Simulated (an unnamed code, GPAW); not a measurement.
## Energy-loss spectra of CdCl2 (model structure) at finite momentum

What would EELS show for CdCl2 (model structure) at finite q? The structure is a model built here, which may or may not match a known phase. The cell is first relaxed with the unnamed code.

Program: GPAW 26.7.0. Level of theory: DFT, PBE, plane-wave PAW (GPAW data sets), scalar-relativistic, RPA, finite momentum transfer. Results are calculated unless marked as measured.

This is a report of a sequence of runs, with most program output left out.

## Step 1: The structure

The cell holds 3 atoms: 1 Cd and 2 Cl. Cell: a = 3.925 Å, b = 3.925 Å, c = 29.459 Å, α = 90.0°, β = 90.0°, γ = 90.0°. All Zn replaced by Cd in a single layer of ZnCl2. Vacuum lies along c. The height across the vacuum is the one that the program set for its solve, not the one typed.

## Step 2: Relaxation

The structure was built or cut out here, so it is relaxed before any spectrum is computed.

This step: DFT, PBE, plane-wave PAW, default files, scalar-relativistic, relaxation (unnamed code).

The input, input.yaml:

```yaml
crystal:
  lattice:
    - [3.92472393, 0.0, 0.0]
    - [0.0, 3.92472393, 0.0]
    - [0.0, 0.0, 18.6675]
  atoms:
    - { symbol: Cd, position: [0.0, 0.0, 0.5] }
    - { symbol: Cl, position: [0.5, 0.0, 0.57578716] }
    - { symbol: Cl, position: [0.0, 0.5, 0.42421284] }
  periodic: [true, true, false]
kpoints:
  mp_grid: { grid: [6, 6, 1] }
scf:
  occupations: { method: fermi_dirac, width: 0.05 }
hamiltonian:
  xc: pbe
output:
  forces: true
  stress: true
  write_density: true
  write_potential: true
  elf: true
  volumetric_format: npy
relax:
  f_tol: 0.02
  max_steps: 50
  cell: {}
```

Run with:

```bash
$ dft run input.yaml --threads 1 --pin off --max-ram 4096MiB --backend cpu --events-out ev --progress --plain --runs-dir out
```

Wall time 45 s (1 thread of Arm Neoverse V2, shared host); peak memory 0.54 GiB.

With the open boundary the program solves in a cell lengthened to 29.5 Å along the normal; volumes below are of that cell.

Relaxation path:

| step | energy less that of the first step (eV) | largest force component (eV/Å) | volume (Å³) |
| --- | --- | --- | --- |
| 1 | 0.0000 | 0.8315 | 453.77 |
| 2 | -0.1132 | 0.0461 | 462.77 |
| 3 | -0.1183 | 0.0110 | 468.81 |
| 4 | -0.1241 | 0.0499 | 483.61 |
| 5 | -0.1249 | 0.0261 | 488.45 |
| 6 | -0.1250 | 0.0009 | 489.14 |
| 7* | -0.1258 | 0.0009 | 489.14 |

Relaxation steps marked * repeat the geometry before them on a plane-wave basis chosen anew for their cell, so energy and pressure can jump there.

Forces are held to the 8 operations that the run works with; a distortion that breaks them can't arise in this run.

| cell as run | before | after | change |
| --- | --- | --- | --- |
| a (Å) | 3.925 | 4.075 | +3.8 % |
| b (Å) | 3.925 | 4.075 | +3.8 % |

The atoms that moved most (Å, along periodic axes as changes of fractional coordinates times the final cell, across vacuum about the mean position):

| atom | dx | dy | dz | length |
| --- | --- | --- | --- | --- |
| Cl3 | 0.000 | 0.000 | -0.049 | 0.049 |
| Cl2 | 0.000 | 0.000 | 0.049 | 0.049 |

Final coordinates:

```cif
data_structure
_symmetry_space_group_name_H-M 'P 1'
_symmetry_Int_Tables_number 1
_cell_length_a 4.0748
_cell_length_b 4.0748
_cell_length_c 29.4590
_cell_angle_alpha 90.000
_cell_angle_beta 90.000
_cell_angle_gamma 90.000
_cell_volume 489.14
loop_
_atom_site_label
_atom_site_type_symbol
_atom_site_fract_x
_atom_site_fract_y
_atom_site_fract_z
_atom_site_occupancy
Cd1 Cd 0.00000 0.00000 0.31684 1
Cl2 Cl 0.50000 0.00000 0.36652 1
Cl3 Cl 0.00000 0.50000 0.26716 1
```

The relaxation ends with a largest force component of 8.6e-4 eV/Å.

## Step 3: Ground state

First the ground state: is it a metal or has it a gap?

This step: DFT, PBE, plane-wave PAW (GPAW data sets), scalar-relativistic, ground state (GPAW 26.7.0).

The cell differs from the one that the last finished run ended in (c 29.459 → 18.668 Å).

The input, gs.py:

```python
from ase import Atoms
from ase.dft.bandgap import bandgap
from gpaw import GPAW, PW, FermiDirac

atoms = Atoms(['Cd', 'Cl', 'Cl'],
              cell=[[4.074812742000, 0.000000000000, 0.000000000000],
                    [0.000000000000, 4.074812742000, 0.000000000000],
                    [0.000000000000, 0.000000000000, 18.667500000000]],
              scaled_positions=[[0.000000000000, 0.000000000000, 0.500000000000],
                                [0.500000000000, 0.000000000000, 0.578401323300],
                                [1.000000000000, 0.500000000000, 0.421598676700]],
              pbc=[True, True, False])
atoms.calc = GPAW(mode=PW(500), xc='PBE', kpts={'size': (6, 6, 1), 'gamma': True},
                  occupations=FermiDirac(0.05), maxiter=150, txt='gs.txt')
print('energy (eV)', atoms.get_potential_energy())
print('Fermi level (eV)', atoms.calc.get_fermi_level())
print('valence electrons', atoms.calc.get_number_of_electrons())
print('gap (eV)', bandgap(atoms.calc, output=None)[0])
print('direct gap (eV)', bandgap(atoms.calc, direct=True, output=None)[0])
atoms.calc.write('gs.gpw')
```

Run with:

```bash
$ OMP_NUM_THREADS=1 python gs.py
```

Read-outs, printed or worked out from the files:

```
energy                 : -7.694 eV
Fermi energy           : -3.690 eV
gap on the k-mesh      : 3.638 eV
direct gap on the mesh : 3.638 eV
electrons              : 26
```

There is a gap, 3.64 eV on this mesh (points off the mesh can give less).

## Step 4: Bands for the response

The response needs many more empty bands than the density does.

This step: DFT, PBE, plane-wave PAW (GPAW data sets), scalar-relativistic, bands at fixed density (GPAW 26.7.0).

The input, nscf.py:

```python
from ase.dft.bandgap import bandgap
from gpaw import GPAW, FermiDirac

calc = GPAW('gs.gpw').fixed_density(kpts={'size': (16, 16, 1), 'gamma': True}, nbands=65, convergence={'bands': 59},
                                    occupations=FermiDirac(0.001), txt='nscf.txt')
print('gap (eV)', bandgap(calc, output=None)[0])
print('direct gap (eV)', bandgap(calc, direct=True, output=None)[0])
print('top band over the Fermi level (eV)', min(calc.get_eigenvalues(kpt=k)[58] for k in range(len(calc.get_ibz_k_points()))) - calc.get_fermi_level())
calc.write('full.gpw', mode='all')
```

Run with:

```bash
$ OMP_NUM_THREADS=1 python nscf.py
```

## Step 5: Loss at finite momentum

The inverse dielectric function at finite momentum is what electrons and inelastic X-rays measure.

This step: DFT, PBE, plane-wave PAW (GPAW data sets), scalar-relativistic, RPA, finite momentum transfer (GPAW 26.7.0).

The input, eels.py:

```python
import numpy as np
from gpaw.response.df import DielectricFunction

df = DielectricFunction('full.gpw', frequencies={'type': 'nonlinear', 'domega0': 0.03, 'omega2': 8},
                        ecut=30,
                        eta=0.1,
                        nbands=59,
                        truncation='2D',
                        txt='df.txt')
for i, q_c in enumerate([[0.0625000000, 0.0000000000, 0.0000000000], [0.1875000000, 0.0000000000, 0.0000000000], [0.3125000000, 0.0000000000, 0.0000000000], [0.5000000000, 0.0000000000, 0.0000000000], [0.7500000000, 0.0000000000, 0.0000000000], [1.0000000000, 0.0000000000, 0.0000000000]]):
    df.get_eels_spectrum(xc='RPA', q_c=np.array(q_c), filename=f'eels_{i}.csv')
```

Run with:

```bash
$ OMP_NUM_THREADS=1 python eels.py
```

Numbers from this step:

| Property | Result |
| --- | --- |
| centre of weight of the strongest loss peak in the window | 11.02 eV |

The loss function −Im 1/ε(q,E) has structure finer than the step of the table below, so its rows give means over 0.5 eV, whole bins alone (the curve runs from 0 to 18.2 eV). Peaks (eV: height): q = 0.10 Å⁻¹ 5.71: 0.426, 8.27: 0.543, 11.40: 0.598, 12.83: 0.459; q = 0.29 Å⁻¹ 8.39: 0.290, 11.63: 0.390, 13.60: 0.377, 15.63: 0.292; q = 0.48 Å⁻¹ 6.76: 0.206, 8.33: 0.207, 14.04: 0.289; q = 0.77 Å⁻¹ 6.99: 0.101, 8.27: 0.160, 12.83: 0.188, 14.13: 0.185; q = 1.16 Å⁻¹ 8.39: 0.0933, 12.59: 0.130, 14.49: 0.133, 15.93: 0.140.

The momentum lies along (1.00, 0.00, 0.00); shown as far as the bands summed reach, 18 eV; for a sheet the height is as the program scales it. The loss function −Im 1/ε(q,E) by energy loss; means over each step:

| energy loss (eV) | q = 0.10 Å⁻¹ | q = 0.29 Å⁻¹ | q = 0.48 Å⁻¹ | q = 0.77 Å⁻¹ | q = 1.16 Å⁻¹ |
| --- | --- | --- | --- | --- | --- |
| 0.5 | 5.8e-4 | 2.9e-4 | 2.0e-4 | 1.3e-4 | 9.0e-5 |
| 1.0 | 0.00123 | 6.1e-4 | 4.1e-4 | 2.7e-4 | 1.8e-4 |
| 1.5 | 0.00201 | 9.8e-4 | 6.5e-4 | 4.3e-4 | 2.9e-4 |
| 2.0 | 0.00308 | 0.00146 | 9.4e-4 | 6.2e-4 | 4.2e-4 |
| 2.5 | 0.00481 | 0.00217 | 0.00135 | 8.7e-4 | 5.8e-4 |
| 3.0 | 0.00871 | 0.00349 | 0.00200 | 0.00124 | 8.4e-4 |
| 3.5 | 0.0398 | 0.00870 | 0.00354 | 0.00201 | 0.00149 |
| 4.0 | 0.135 | 0.0499 | 0.0165 | 0.00679 | 0.00635 |
| 4.5 | 0.155 | 0.0706 | 0.0485 | 0.0232 | 0.0126 |
| 5.0 | 0.203 | 0.0857 | 0.0607 | 0.0410 | 0.0187 |
| 5.5 | 0.376 | 0.111 | 0.0591 | 0.0438 | 0.0295 |
| 6.0 | 0.298 | 0.175 | 0.0675 | 0.0437 | 0.0397 |
| 6.5 | 0.235 | 0.159 | 0.144 | 0.0629 | 0.0482 |
| 7.0 | 0.258 | 0.144 | 0.125 | 0.0844 | 0.0380 |
| 7.5 | 0.229 | 0.110 | 0.0697 | 0.0705 | 0.0323 |
| 8.0 | 0.386 | 0.201 | 0.161 | 0.129 | 0.0630 |
| 8.5 | 0.451 | 0.262 | 0.186 | 0.136 | 0.0862 |
| 9.0 | 0.433 | 0.226 | 0.149 | 0.0857 | 0.0614 |
| 9.5 | 0.378 | 0.221 | 0.153 | 0.100 | 0.0714 |
| 10.0 | 0.395 | 0.219 | 0.151 | 0.115 | 0.0880 |
| 10.5 | 0.456 | 0.277 | 0.199 | 0.134 | 0.0952 |
| 11.0 | 0.533 | 0.279 | 0.208 | 0.146 | 0.101 |
| 11.5 | 0.561 | 0.360 | 0.223 | 0.152 | 0.117 |
| 12.0 | 0.415 | 0.342 | 0.253 | 0.161 | 0.108 |
| 12.5 | 0.401 | 0.312 | 0.251 | 0.174 | 0.123 |
| 13.0 | 0.448 | 0.330 | 0.250 | 0.186 | 0.113 |
| 13.5 | 0.417 | 0.359 | 0.264 | 0.167 | 0.117 |
| 14.0 | 0.378 | 0.360 | 0.282 | 0.178 | 0.126 |
| 14.5 | 0.280 | 0.284 | 0.236 | 0.169 | 0.129 |
| 15.0 | 0.267 | 0.246 | 0.208 | 0.145 | 0.109 |
| 15.5 | 0.301 | 0.279 | 0.227 | 0.153 | 0.122 |
| 16.0 | 0.280 | 0.273 | 0.229 | 0.168 | 0.135 |
| 16.5 | 0.247 | 0.250 | 0.226 | 0.169 | 0.120 |
| 17.0 | 0.227 | 0.228 | 0.213 | 0.179 | 0.116 |
| 17.5 | 0.220 | 0.227 | 0.216 | 0.182 | 0.119 |

## Step 6: Results

```
centre of weight of the strongest loss peak in the window (loss at finite momentum, q = 0.10 per Å) : 11.0 eV
```

At q = 0.10 Å⁻¹ the loss function has distinct maxima near 5.7 eV, 8.3 eV, 11.4 eV and 12.9 eV. Heights and fine structure depend on the k-mesh and the broadening typed. The window ends at 18 eV, and stronger loss can lie above it. Excitons are missing, and the PBE gap sets the onset of loss too low as a rule.

[Machine, clock and banner lines and Python warnings are left out of the logs.]

[Logs are printed without paths, hosts, clocks, repeated set-up lines and the standing remarks that a program may print on its own settings, such as how far it seeks lower states.]

[Hosts, paths, dates, database ids (printed as entryN), source tags and the programs' standing remarks are cut or masked in the printed files.]
